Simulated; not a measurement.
# Angle-resolved view of monolayer EuI2, part 2 of 4

Wanted: the bands by layer, the work function or ionisation potential, and valence spectra of monolayer EuI2.

DFT, PBEsol+U, plane-wave PAW, default files, scalar-relativistic (the session's first sound run).

So far, gap on the k-mesh (eV): step 3 (relaxation) 3.30.

## (4) Layer-resolved bands, DOS and potential

The main run: bands along the zone's path, the projected DOS and the planar potential.

Contents of input.yaml:

```yaml
crystal:
  lattice:
    - [4.8875, 0.0, 0.0]
    - [0.0, 8.3697, 0.0]
    - [0.0, 0.0, 18.3929139]
  atoms:
    - { symbol: I, position: [0.25, 0.3876567771, 0.5920459964] }
    - { symbol: I, position: [0.25, 0.8630849579, 0.5920262145] }
    - { symbol: Eu, position: [0.75, 0.625258265, 0.5366722966], spin: 7.0 }
    - { symbol: Eu, position: [0.25, 0.125258265, 0.4633277034], spin: 7.0 }
    - { symbol: I, position: [0.75, 0.3630849579, 0.4079737855] }
    - { symbol: I, position: [0.75, 0.8876567771, 0.4079540036] }
magnetization:
  spin_polarized: true
kpoints:
  mp_grid: { grid: [6, 4, 1] }
scf:
  occupations: { method: fermi_dirac, width: 0.02 }
  n_extra_bands: 16
hamiltonian:
  xc: pbesol
  pseudopotentials: { kind: paw }
  hubbard:
    projectors: ortho-atomic
    sites: [{ species: Eu, l: f, u_eff: 6 }]
output:
  forces: true
  write_potential: true
  volumetric_format: []
  dos:
    projected: true
    de: 0.05
    e_range: [-30, 12]
    method: { smearing: { sigma: 0.12, scheme: gaussian } }
  eigenstates:
    kpoints:
      - [0.5, 0.0, 0.0]
      - [0.46875, 0.0, 0.0]
      - [0.4375, 0.0, 0.0]
      - [0.40625, 0.0, 0.0]
      - [0.375, 0.0, 0.0]
      - [0.34375, 0.0, 0.0]
      # [... 40 more points ...]
      - [0.5, 0.125, 0.0]
      - [0.5, 0.0625, 0.0]
    e_range: [-8.0, 6.0]
    unfold:
      supercell_matrix: [[1, 0, 0], [0, 1, 0], [0, 0, 1]]
      layers: { axis: 3, edges: [0.190479, 0.440556, 0.532502, 0.532602, 0.80952] }
```

Started as:

```
$ dft run input.yaml --threads 8 --pin off --max-ram 20480MiB --backend cpu --events-out ev --progress --plain --runs-dir out
```

Numbers of over 12 decimals in the logs are rounded to 6 here.

The log of the run:

```text
[...]
Crystal: 6 atoms, lattice volume = 752.397 Å³
Basis set: ecut = 420 eV, 14699 PW (Γ), exchange–correlation on 72×120×250 points (8 copies of the dense FFT grid, shifted against one another)
Bands: 69, of which v1, the nominal top of the filled ones, is band 51 counted from 1 (50 counted from 0)
Symmetry: 4 space group operations
[...]
k-points: 12 of 24 (time reversal used)
[...]
SCF iter   1: F=—  HF=-47062.501429 eV  |F-HF|=—  |Δ(HF+E_count)|=         —  Δρ=2.78e-2 (↑2.78e-2 ↓1.21e-2)  dr2=6.85e0  dr2_m=1.51e0  M=14.000 μB ∫|m|=14.286 μB  β_m=0.30  ethr=3.10e-3  ⟨swp⟩=8.0  Hψ=7645  notcnv=0  defer=8
[...]
SCF iter   6: F=—  HF=-47066.909028 eV  |F-HF|=—  |Δ(HF+E_count)|=   1.69e-3  Δρ=7.66e-5 (↑7.66e-5 ↓6.97e-5)  dr2=3.07e-4  dr2_m=6.44e-7  M=14.000 μB ∫|m|=14.306 μB  β_m=0.71  ethr=9.59e-7  ⟨swp⟩=5.5  Hψ=4035  notcnv=0  defer=5
Bands: 67, of which v1, the nominal top of the filled ones, is band 51 counted from 1 (50 counted from 0)
[...]
SCF iter   1: F=—  HF=-47066.909029 eV  |F-HF|=—  |Δ(HF+E_count)|=         —  Δρ=7.70e-5 (↑7.70e-5 ↓6.99e-5)  dr2=3.11e-4  dr2_m=6.60e-7  M=14.000 μB ∫|m|=14.306 μB  ethr=3.06e-7  ⟨swp⟩=4.5  Hψ=15811  notcnv=0
iteration 1: the SCF starts in the orbital order of the open f shells that the search before it chose, by its bands or by converging an SCF in each of two, with that order's moments; no other order was found more than 0.2 meV higher (one found slightly lower counts as degenerate)
[...]
SCF iter   2: F=—  HF=-47066.909422 eV  |F-HF|=—  |Δ(HF+E_count)|=         —  Δρ=1.20e-4 (↑1.20e-4 ↓1.17e-4)  dr2=1.43e-3  dr2_m=6.72e-7  M=14.000 μB ∫|m|=14.305 μB  β_m=0.30  ethr=3.05e-7  ⟨swp⟩=3.5  Hψ=4006  notcnv=0
[...]
SCF iter   6: F=-47066.909033 eV  HF=-47066.909033 eV  |F-HF|=1.10e-7  |Δ(HF+E_count)|=   4.01e-7  Δρ=8.79e-7 (↑8.79e-7 ↓6.99e-7)  dr2=2.18e-8  dr2_m=6.40e-10  M=14.000 μB ∫|m|=14.306 μB  ethr=9.80e-11  ⟨swp⟩=12.5  Hψ=13622  notcnv=0
SCF 1 converged in 6 iterations: F = -47066.909033 eV  dr2 = 2.18e-8
[...]
SCF converged after 12 iterations (6 of them in the search for the orbital order of the open f shells)
Magnetization: 14.0000 μB (58.0000 up, 44.0000 down)
Absolute magnetization: 14.3070 μB (∫|ρ↑−ρ↓|, with the PAW one-centre terms)
[...]
Per-site moments (μB) at R_I (Å): [(-0.029803, 1.332085), (-0.029796, 1.331446), (6.943213, 1.331446), (6.943213, 1.331446), (-0.029796, 1.331446), (-0.029803, 1.332085)]
Free energy (F): -47066.909033 eV
[...]
Internal energy: -47066.909033 eV  (E = F + TS)
E sigma→0 (E₀):  -47066.909033 eV
Fermi energy:    -0.586567 eV
[...]
--- Forces (eV/Å), atoms counted from 1 ---
  atom   1  I     -0.00000000     0.00986286     0.02865300
  atom   2  I      0.00000000    -0.01270783     0.02956746
  atom   3  Eu     0.00000000     0.00284501     0.02463275
  atom   4  Eu     0.00000000     0.00284501    -0.02463275
  atom   5  I      0.00000000    -0.01270783    -0.02956746
  atom   6  I     -0.00000000     0.00986286    -0.02865300
  max |Σ_I F_I| component: 7.40e-8 eV/Å
--- Band table (eV; the first three rows and the last of 24) ---
  k-point 0 ↑: bands = [... 47 lower, -2.7945, -2.7873, -2.7845, -2.7765, -2.6737, -2.6630, -2.5900, -2.4141, ... 12 higher]
  k-point 1 ↑: bands = [... 47 lower, -2.8020, -2.7809, -2.7693, -2.7534, -2.6863, -2.6360, -2.6168, -2.5262, ... 12 higher]
  k-point 2 ↑: bands = [... 47 lower, -2.8098, -2.7810, -2.7810, -2.6819, -2.6819, -2.6812, -2.6812, -2.5542, ... 12 higher]
  k-point 11 ↓: bands = [... 47 lower, 2.4322, 3.4552, 3.4552, 3.6741, 3.6741, 3.7910, 3.7910, 4.4066, ... 12 higher]
Occupation matrices written to <dir>
```

Elapsed: 2.5 min, on 8 threads of Arm Neoverse V1, shared host; peak memory 5.1 GiB; 20 min of CPU time.

Reading the cycles: dr2 is the Hartree energy of the density residual (eV), the measure of convergence; HF is the Harris–Foulkes estimate of the energy, which meets the free energy F at convergence.

Numbers from this step:

- free energy: -47066.9090 eV
- Fermi energy: -0.5866 eV
- magnetization: 14.00 μB
- site moments: -0.02980, -0.02980, 6.943, 6.943, -0.02980, -0.02980 μB
- gap on the k-mesh: 3.226 eV
- zero of energy: valence-band maximum
- share of occupied states in no projected shell: 0.0024 of the occupied states in the window
- ionisation potential, upper face: 6.064 eV
- upper vacuum level less the lowest empty level (Kohn–Sham affinity): 2.838 eV
- ionisation potential, lower face: 6.064 eV

A(k,E), total, spin up over k along the path and E. Zero: valence-band maximum.

Values in eV⁻¹, 12 rows by 16 columns, each cell a mean:
```
 3.7  3.8  4.3  4.9  4.5  4.0  4.9  5.9  6.3  6.1  5.5  4.1  3.7  3.6  3.8  4.0
 2.2  2.0  2.5  3.0  3.7  4.0  3.2  2.2  1.9  1.9  1.9  2.3  2.3  2.3  2.4  2.2
 0.2  0.3  0.2  0.2  0.2  0.2  0.1  0.1  0.1  0.1  0.1  0.1  0.1  0.1  0.1  0.2
 0.1  0.1  0.1  0.1  0.1  0.1  0.1  0.1  0.1  0.1  0.1  0.1  0.1  0.1  0.1  0.1
 0.2  0.2  0.2  0.2  0.2  0.2  0.2  0.2  0.2  0.2  0.2  0.2  0.2  0.2  0.2  0.2
 8.6  9.0  9.1  9.4  9.3  9.3  9.5  9.3  8.6  8.7  8.6  8.8  8.5  8.6  9.0  8.4
11.5 11.4 11.1 10.6 11.2 11.4 11.2 11.0 11.0 11.2 11.1 11.0 11.1 10.9 11.7 11.3
 4.8  5.0  5.0  5.2  5.0  4.0  4.5  5.8  6.0  6.3  6.6  6.2  6.5  6.1  5.3  5.0
 2.2  1.8  1.3  1.3  1.1  1.2  1.1  0.4  0.2  0.2  0.2  0.3  0.5  0.7  1.3  2.2
 0.1  0.1  0.1  0.1  0.1  0.1  0.1  0.1  0.1  0.1  0.1  0.1  0.1  0.1  0.1  0.1
 0.0  0.0  0.0  0.0  0.0  0.0  0.0  0.0  0.0  0.0  0.0  0.0  0.0  0.0  0.0  0.0
 0.0  0.0  0.0  0.0  0.0  0.0  0.0  0.0  0.0  0.0  0.0  0.0  0.0  0.0  0.0  0.0
```
Columns: k along the path (Å⁻¹) from 0 to 2.04 (not evenly spaced); rows upwards: E (eV) from -6.09 to 4.97.

A(k,E), total, spin dn over k along the path and E. Zero: valence-band maximum.

Values in eV⁻¹, 12 rows by 16 columns, each cell a mean:
```
1.9 2.7 3.3 3.1 3.4 3.9 4.4 5.1 5.4 4.9 3.9 4.1 4.1 3.9 2.7 2.0
2.0 1.3 1.2 1.7 1.9 1.9 1.2 0.4 0.3 0.2 0.2 0.2 0.1 0.2 1.2 2.0
0.1 0.1 0.1 0.1 0.1 0.1 0.1 0.1 0.1 0.1 0.1 0.0 0.0 0.0 0.1 0.1
0.0 0.0 0.0 0.0 0.1 0.1 0.0 0.0 0.0 0.0 0.0 0.0 0.0 0.0 0.0 0.0
0.1 0.1 0.1 0.1 0.1 0.1 0.1 0.1 0.1 0.1 0.1 0.1 0.1 0.1 0.1 0.1
1.4 1.8 1.8 2.1 2.6 2.6 1.1 0.4 0.3 0.4 0.5 0.4 0.3 0.3 0.4 1.2
5.0 5.1 5.1 4.6 5.0 5.1 6.8 7.7 7.2 6.4 6.6 6.6 5.5 6.2 6.1 5.0
4.9 5.0 5.1 5.0 4.0 4.2 4.1 4.5 4.1 5.6 6.1 6.0 6.4 6.3 5.5 5.4
1.1 0.9 0.7 1.1 1.0 1.1 0.8 0.2 0.1 0.1 0.1 0.2 0.2 0.3 0.6 1.1
0.0 0.0 0.0 0.0 0.0 0.0 0.0 0.0 0.0 0.0 0.0 0.0 0.0 0.0 0.0 0.0
0.0 0.0 0.0 0.0 0.0 0.0 0.0 0.0 0.0 0.0 0.0 0.0 0.0 0.0 0.0 0.0
0.0 0.0 0.0 0.0 0.0 0.0 0.0 0.0 0.0 0.0 0.0 0.0 0.0 0.0 0.0 0.0
```
Columns: k along the path (Å⁻¹) from 0 to 2.04 (not evenly spaced); rows upwards: E (eV) from -6.09 to 4.97.

A(k,E), top over k along the path and E. Zero: valence-band maximum.

Values in eV⁻¹, 12 rows by 16 columns, each cell a mean:
```
1.9 2.2 2.6 2.9 2.8 2.8 3.4 4.1 4.4 4.1 3.4 2.9 2.7 2.6 2.2 2.0
1.5 1.2 1.3 1.7 2.1 2.2 1.7 0.9 0.8 0.7 0.7 0.8 0.8 0.8 1.3 1.5
0.1 0.1 0.1 0.1 0.1 0.1 0.1 0.1 0.1 0.1 0.1 0.0 0.0 0.0 0.1 0.1
0.0 0.0 0.1 0.1 0.1 0.1 0.1 0.0 0.0 0.0 0.0 0.0 0.0 0.0 0.0 0.0
0.1 0.1 0.1 0.1 0.1 0.1 0.1 0.1 0.1 0.1 0.1 0.1 0.1 0.1 0.1 0.1
3.5 3.9 3.9 4.2 4.4 4.4 3.8 3.3 3.0 3.1 3.0 3.0 2.9 2.9 3.1 3.4
6.3 6.3 6.2 5.9 6.3 6.4 7.2 7.5 7.3 7.1 7.1 7.0 6.5 6.8 6.9 6.2
4.3 4.3 4.3 4.3 3.8 3.4 3.6 4.4 4.3 5.1 5.5 5.3 5.7 5.4 4.8 4.6
1.4 1.2 0.9 1.0 1.0 1.1 0.8 0.2 0.1 0.1 0.2 0.2 0.3 0.4 0.8 1.4
0.1 0.1 0.0 0.0 0.1 0.1 0.0 0.0 0.0 0.0 0.0 0.0 0.0 0.0 0.0 0.1
0.0 0.0 0.0 0.0 0.0 0.0 0.0 0.0 0.0 0.0 0.0 0.0 0.0 0.0 0.0 0.0
0.0 0.0 0.0 0.0 0.0 0.0 0.0 0.0 0.0 0.0 0.0 0.0 0.0 0.0 0.0 0.0
```
Columns: k along the path (Å⁻¹) from 0 to 2.04 (not evenly spaced); rows upwards: E (eV) from -6.09 to 4.97.

A(k,E), middle over k along the path and E. Zero: valence-band maximum.

Ten even steps from '_' (0.0 eV⁻¹) to '@' (9.7 eV⁻¹), each cell a mean:
```
------------------------------==========--------------------
....::::::::::::::::::::----------::::::----------::::::....
............::::::::::::....................................
....____________________________________________________....
____________________________________________________________
____________________________________________________________
____________________________________________________________
____________________________________________________________
____________________________________________________________
________________......______________________________________
%%%%%%@@%%%%%%%%%%%%%%%%@@@@@@%%%%%%@@@@%%@@@@@@%%@@@@@@%%%%
@@@@@@@@@@@@@@@@@@@@%%%%%%%%######%%%%%%%%%%%%%%%%%%@@@@@@@@
::::::::::::::::--------------------------------::::::::::::
::::::::::::::::::::::::::--------========----------::::::::
............................____________....::......::..::..
____________________________________________________________
____________________________________________________________
____________________________________________________________
____________________________________________________________
____________________________________________________________
____________________________________________________________
____________________________________________________________
```
Columns: k along the path (Å⁻¹) from 0 to 2.04 (not evenly spaced); rows upwards: E (eV) from -6.09 to 4.97.

Peaks of A(k,E) at the labelled points: for each region the eleven nearest the zero at most, each over 6 % of that point's highest, and the highest may be left out; weight and spread sum the levels within three half widths or 0.3 eV, so near peaks share levels. Peaks of the spectral function, the first 40 of 132 rows:

```csv
point,weight on,E (eV),A (1/eV),weight near the peak,rms spread of levels (eV)
X,total,-2.53,15.46,4,0.053
X,total,-2.43,15.42,4,0.053
X,total,-2.05,17.11,6,0.12
X,total,-1.97,17.71,6,0.12
X,total,-1.77,16.71,8,0.153
X,total,-1.67,16.7,6,0.124
X,total,-1.15,24.22,8,0.114
X,total,-0.91,28.23,12,0.18
X,total,-0.59,53.01,16,0.133
X,total,-0.33,19.34,16,0.131
X,total,-0.25,17.06,8,0.115
X,top,-2.53,6.64,1.724,0.053
X,top,-2.43,6.671,1.724,0.053
X,top,-2.05,7.854,2.705,0.118
X,top,-1.97,8.147,2.705,0.118
X,top,-1.77,7.167,3.575,0.153
X,top,-1.67,7.224,2.651,0.125
X,top,-1.15,9.541,3.32,0.113
X,top,-0.91,11.95,4.725,0.17
X,top,-0.59,17.12,5.562,0.137
X,top,-0.33,6.707,5.5,0.131
X,top,-0.23,6.169,3.073,0.116
X,middle,-2.53,3.511,0.892,0.053
X,middle,-2.43,3.383,0.892,0.053
X,middle,-2.05,2.704,1.06,0.125
X,middle,-1.97,2.747,1.06,0.125
X,middle,-1.77,3.843,1.488,0.15
X,middle,-1.67,3.698,1.184,0.114
X,middle,-1.15,8.347,2.266,0.11
X,middle,-0.85,8.238,7.486,0.179
X,middle,-0.59,31.32,8.311,0.122
X,middle,-0.33,9.582,8.411,0.127
X,middle,-0.25,7.526,3.222,0.107
Γ,total,-2.75,7.643,2,0.061
Γ,total,-2.63,7.712,2,0.061
Γ,total,-2.13,15.46,4,0.07
Γ,total,-1.61,17.16,5,0.085
Γ,total,-1.11,20.11,10,0.119
Γ,total,-0.97,31.36,10,0.119
Γ,total,-0.83,13.58,16,0.206
```

The DOS has structure finer than the step of the table below, so its rows give means over 1 eV, whole bins alone (the curve runs from -20.0 to 4.79 eV). Peaks (eV: height): total -18.1: 24.8, -15.8: 24.1, -11.1: 24.4, -0.6: 41.1; I 5p -1.7: 13.3, -1.0: 15.1; Eu 4f -0.6: 33.7; I 5s -11.1: 22.8; Eu 5d -11.1: 1.09, -1.7: 1.55, 4.4: 6.25.

* holds the states left over by the projection beside any projected weight of its own. DOS against E, zero at the valence-band maximum; means over each step; 7 of 8 lines; values in states/eV/cell:

```
E (eV)    total    I 5p    Eu 4f     I 5s    Eu 5d    Eu 6s   Eu 6p*
   -19  0.00243       0        0        0        0        0        0
   -18     6.00  0.0421        0   0.0207  0.00386  0.00291        0
   -17        0       0        0        0        0        0        0
   -16     5.99  0.0633        0   0.0550  0.00626  0.00527        0
   -15  0.00700  7.4e-5        0        0        0   3.0e-6        0
   -14        0       0        0        0        0        0        0
   -13        0       0        0        0        0        0        0
   -12    0.240  3.8e-4   1.1e-4    0.207  0.00181   0.0290  0.00145
   -11     7.76  0.0112  0.00483     7.16    0.294    0.195   0.0925
   -10        0       0        0        0        0        0        0
    -9        0       0        0        0        0        0        0
    -8        0       0        0        0        0        0        0
    -7        0       0        0        0        0        0        0
    -6        0       0        0        0        0        0        0
    -5        0       0        0        0        0        0        0
    -4        0       0        0        0        0        0        0
    -3    0.629   0.480   0.0104  0.00364   0.0362   0.0956  0.00359
    -2     10.7    9.00    0.157   0.0667    0.942    0.453    0.116
    -1     19.4    9.69     8.81   0.0167    0.702   0.0563   0.0987
     0     7.27    2.09     5.00  0.00308    0.137   0.0173   0.0217
     1        0       0        0        0        0        0        0
     2        0       0        0        0        0        0        0
     3    0.470  0.0180   2.7e-4  0.00553    0.357   0.0502   0.0392
     4     5.80   0.309  0.00659   0.0691     4.13    0.531    0.759
```

This run's widths, added to any smearing of the DOS itself: Gaussian 0.35 eV, Lorentzian 0.05 eV plus 0.03 an eV of depth. Intensity against binding energy, zero at the valence-band maximum; values in % of the maximum within 13 eV:

```
binding energy (eV)  21.2 eV   60 eV  1486.7 eV  9251.7 eV
                 -1    0.576   0.336      0.388      0.541
                  0     15.0    11.9       12.7       11.9
                  1     99.5    29.6       39.3       75.6
                  2     82.3    5.77       15.4       61.4
                  3     3.24   0.354      0.753       2.71
                  4    0.513   0.106      0.185      0.616
                  5    0.236  0.0649      0.120      0.466
                  6    0.138  0.0497      0.104      0.482
                  7   0.0907  0.0453      0.110      0.598
                  8   0.0644  0.0494      0.142      0.872
                  9   0.0481  0.0690      0.237       1.60
                 10   0.0373   0.166      0.682       4.94
                 11        -    2.47       11.4       85.6
                 12        -   0.347       1.49       11.0
                 13        -   0.155      0.504       3.31
                 14        -   0.242      0.671       4.03
                 15        -   0.974       2.57       15.0
                 16        -    5.68       14.9       86.3
                 17        -   0.964       2.53       14.7
                 18        -    5.71       14.9       86.5
                 19        -   0.954       2.50       14.5
                 20        -       -          -          -
```

Maxima picked by a test of local sharpness, so broad peaks and shoulders can be missing; peaks within 0.45 eV of a curve's cut are left out. Valence peaks, by row:

```
photon energy (eV)  binding energy (eV)  height (% of the maximum within 13 eV)  main shell  its share (%)
              21.2                 1.84                                   93.28        I 5p          84.64
              21.2               0.9899                                     100        I 5p          85.66
                60                18.14                                   6.225       Eu 5p          99.52
                60                15.84                                   6.685       Eu 5p          99.15
                60               0.5399                                     100       Eu 4f          96.91
              1487                18.14                                   16.29       Eu 5p          99.36
              1487                15.84                                   17.53       Eu 5p          98.78
              1487                11.14                                   13.29        I 5s          95.86
              1487                 1.79                                   17.57        I 5p          83.13
              1487               0.5399                                     100       Eu 4f          90.25
              9252                18.14                                   94.35       Eu 5p          99.37
              9252                15.84                                   101.6       Eu 5p          98.71
              9252                11.14                                     100        I 5s          98.33
              9252                 1.84                                   68.38        I 5p          94.62
              9252               0.9899                                   76.08        I 5p          92.26
```

From the valence-band maximum. The planar mean, electrostatic potential by z:

z (Å), planar mean, electrostatic potential (eV) and a bar from the least value:
```
      0.0       6.06 ##############################
      0.5       6.06 ##############################
      1.0       6.06 ##############################
      1.5       6.06 ##############################
      2.0       6.06 ##############################
      2.5       6.06 ##############################
      3.0       6.06 ##############################
      3.5       6.06 ##############################
      4.0       6.06 ##############################
      4.5       6.06 ##############################
      5.0       6.04 ##############################
      5.5       5.95 ##############################
      6.0       5.55 ############################
      6.5       3.82 ######################
      7.0       0.93 ############
      7.5       0.21 #########
      8.0      -2.28 
      8.5      -1.76 ##
      9.0      -0.51 ######
      9.5      -0.67 ######
     10.0      -2.18 
     10.5      -1.80 ##
     11.0       0.42 ##########
     11.5       1.29 #############
     12.0       4.42 ########################
     12.5       5.69 #############################
     13.0       5.98 ##############################
     13.5       6.04 ##############################
     14.0       6.06 ##############################
     14.5       6.06 ##############################
     15.0       6.06 ##############################
     15.5       6.06 ##############################
     16.0       6.06 ##############################
     16.5       6.06 ##############################
     17.0       6.06 ##############################
     17.5       6.06 ##############################
     18.0       6.06 ##############################
```

[end of part 2 of 4]

[Logs are printed without paths, hosts, clocks, repeated set-up lines and the standing remarks that a program may print on its own settings, such as how far it seeks lower states.]

[Hosts, paths, dates, database ids (printed as entryN), source tags and the programs' standing remarks are cut or masked in the printed files.]

[Maps of the electrostatic potential energy from the program leave out the sawtooth potential of an applied field or a dipole correction, so their vacuum need not be flat; work functions include it.]
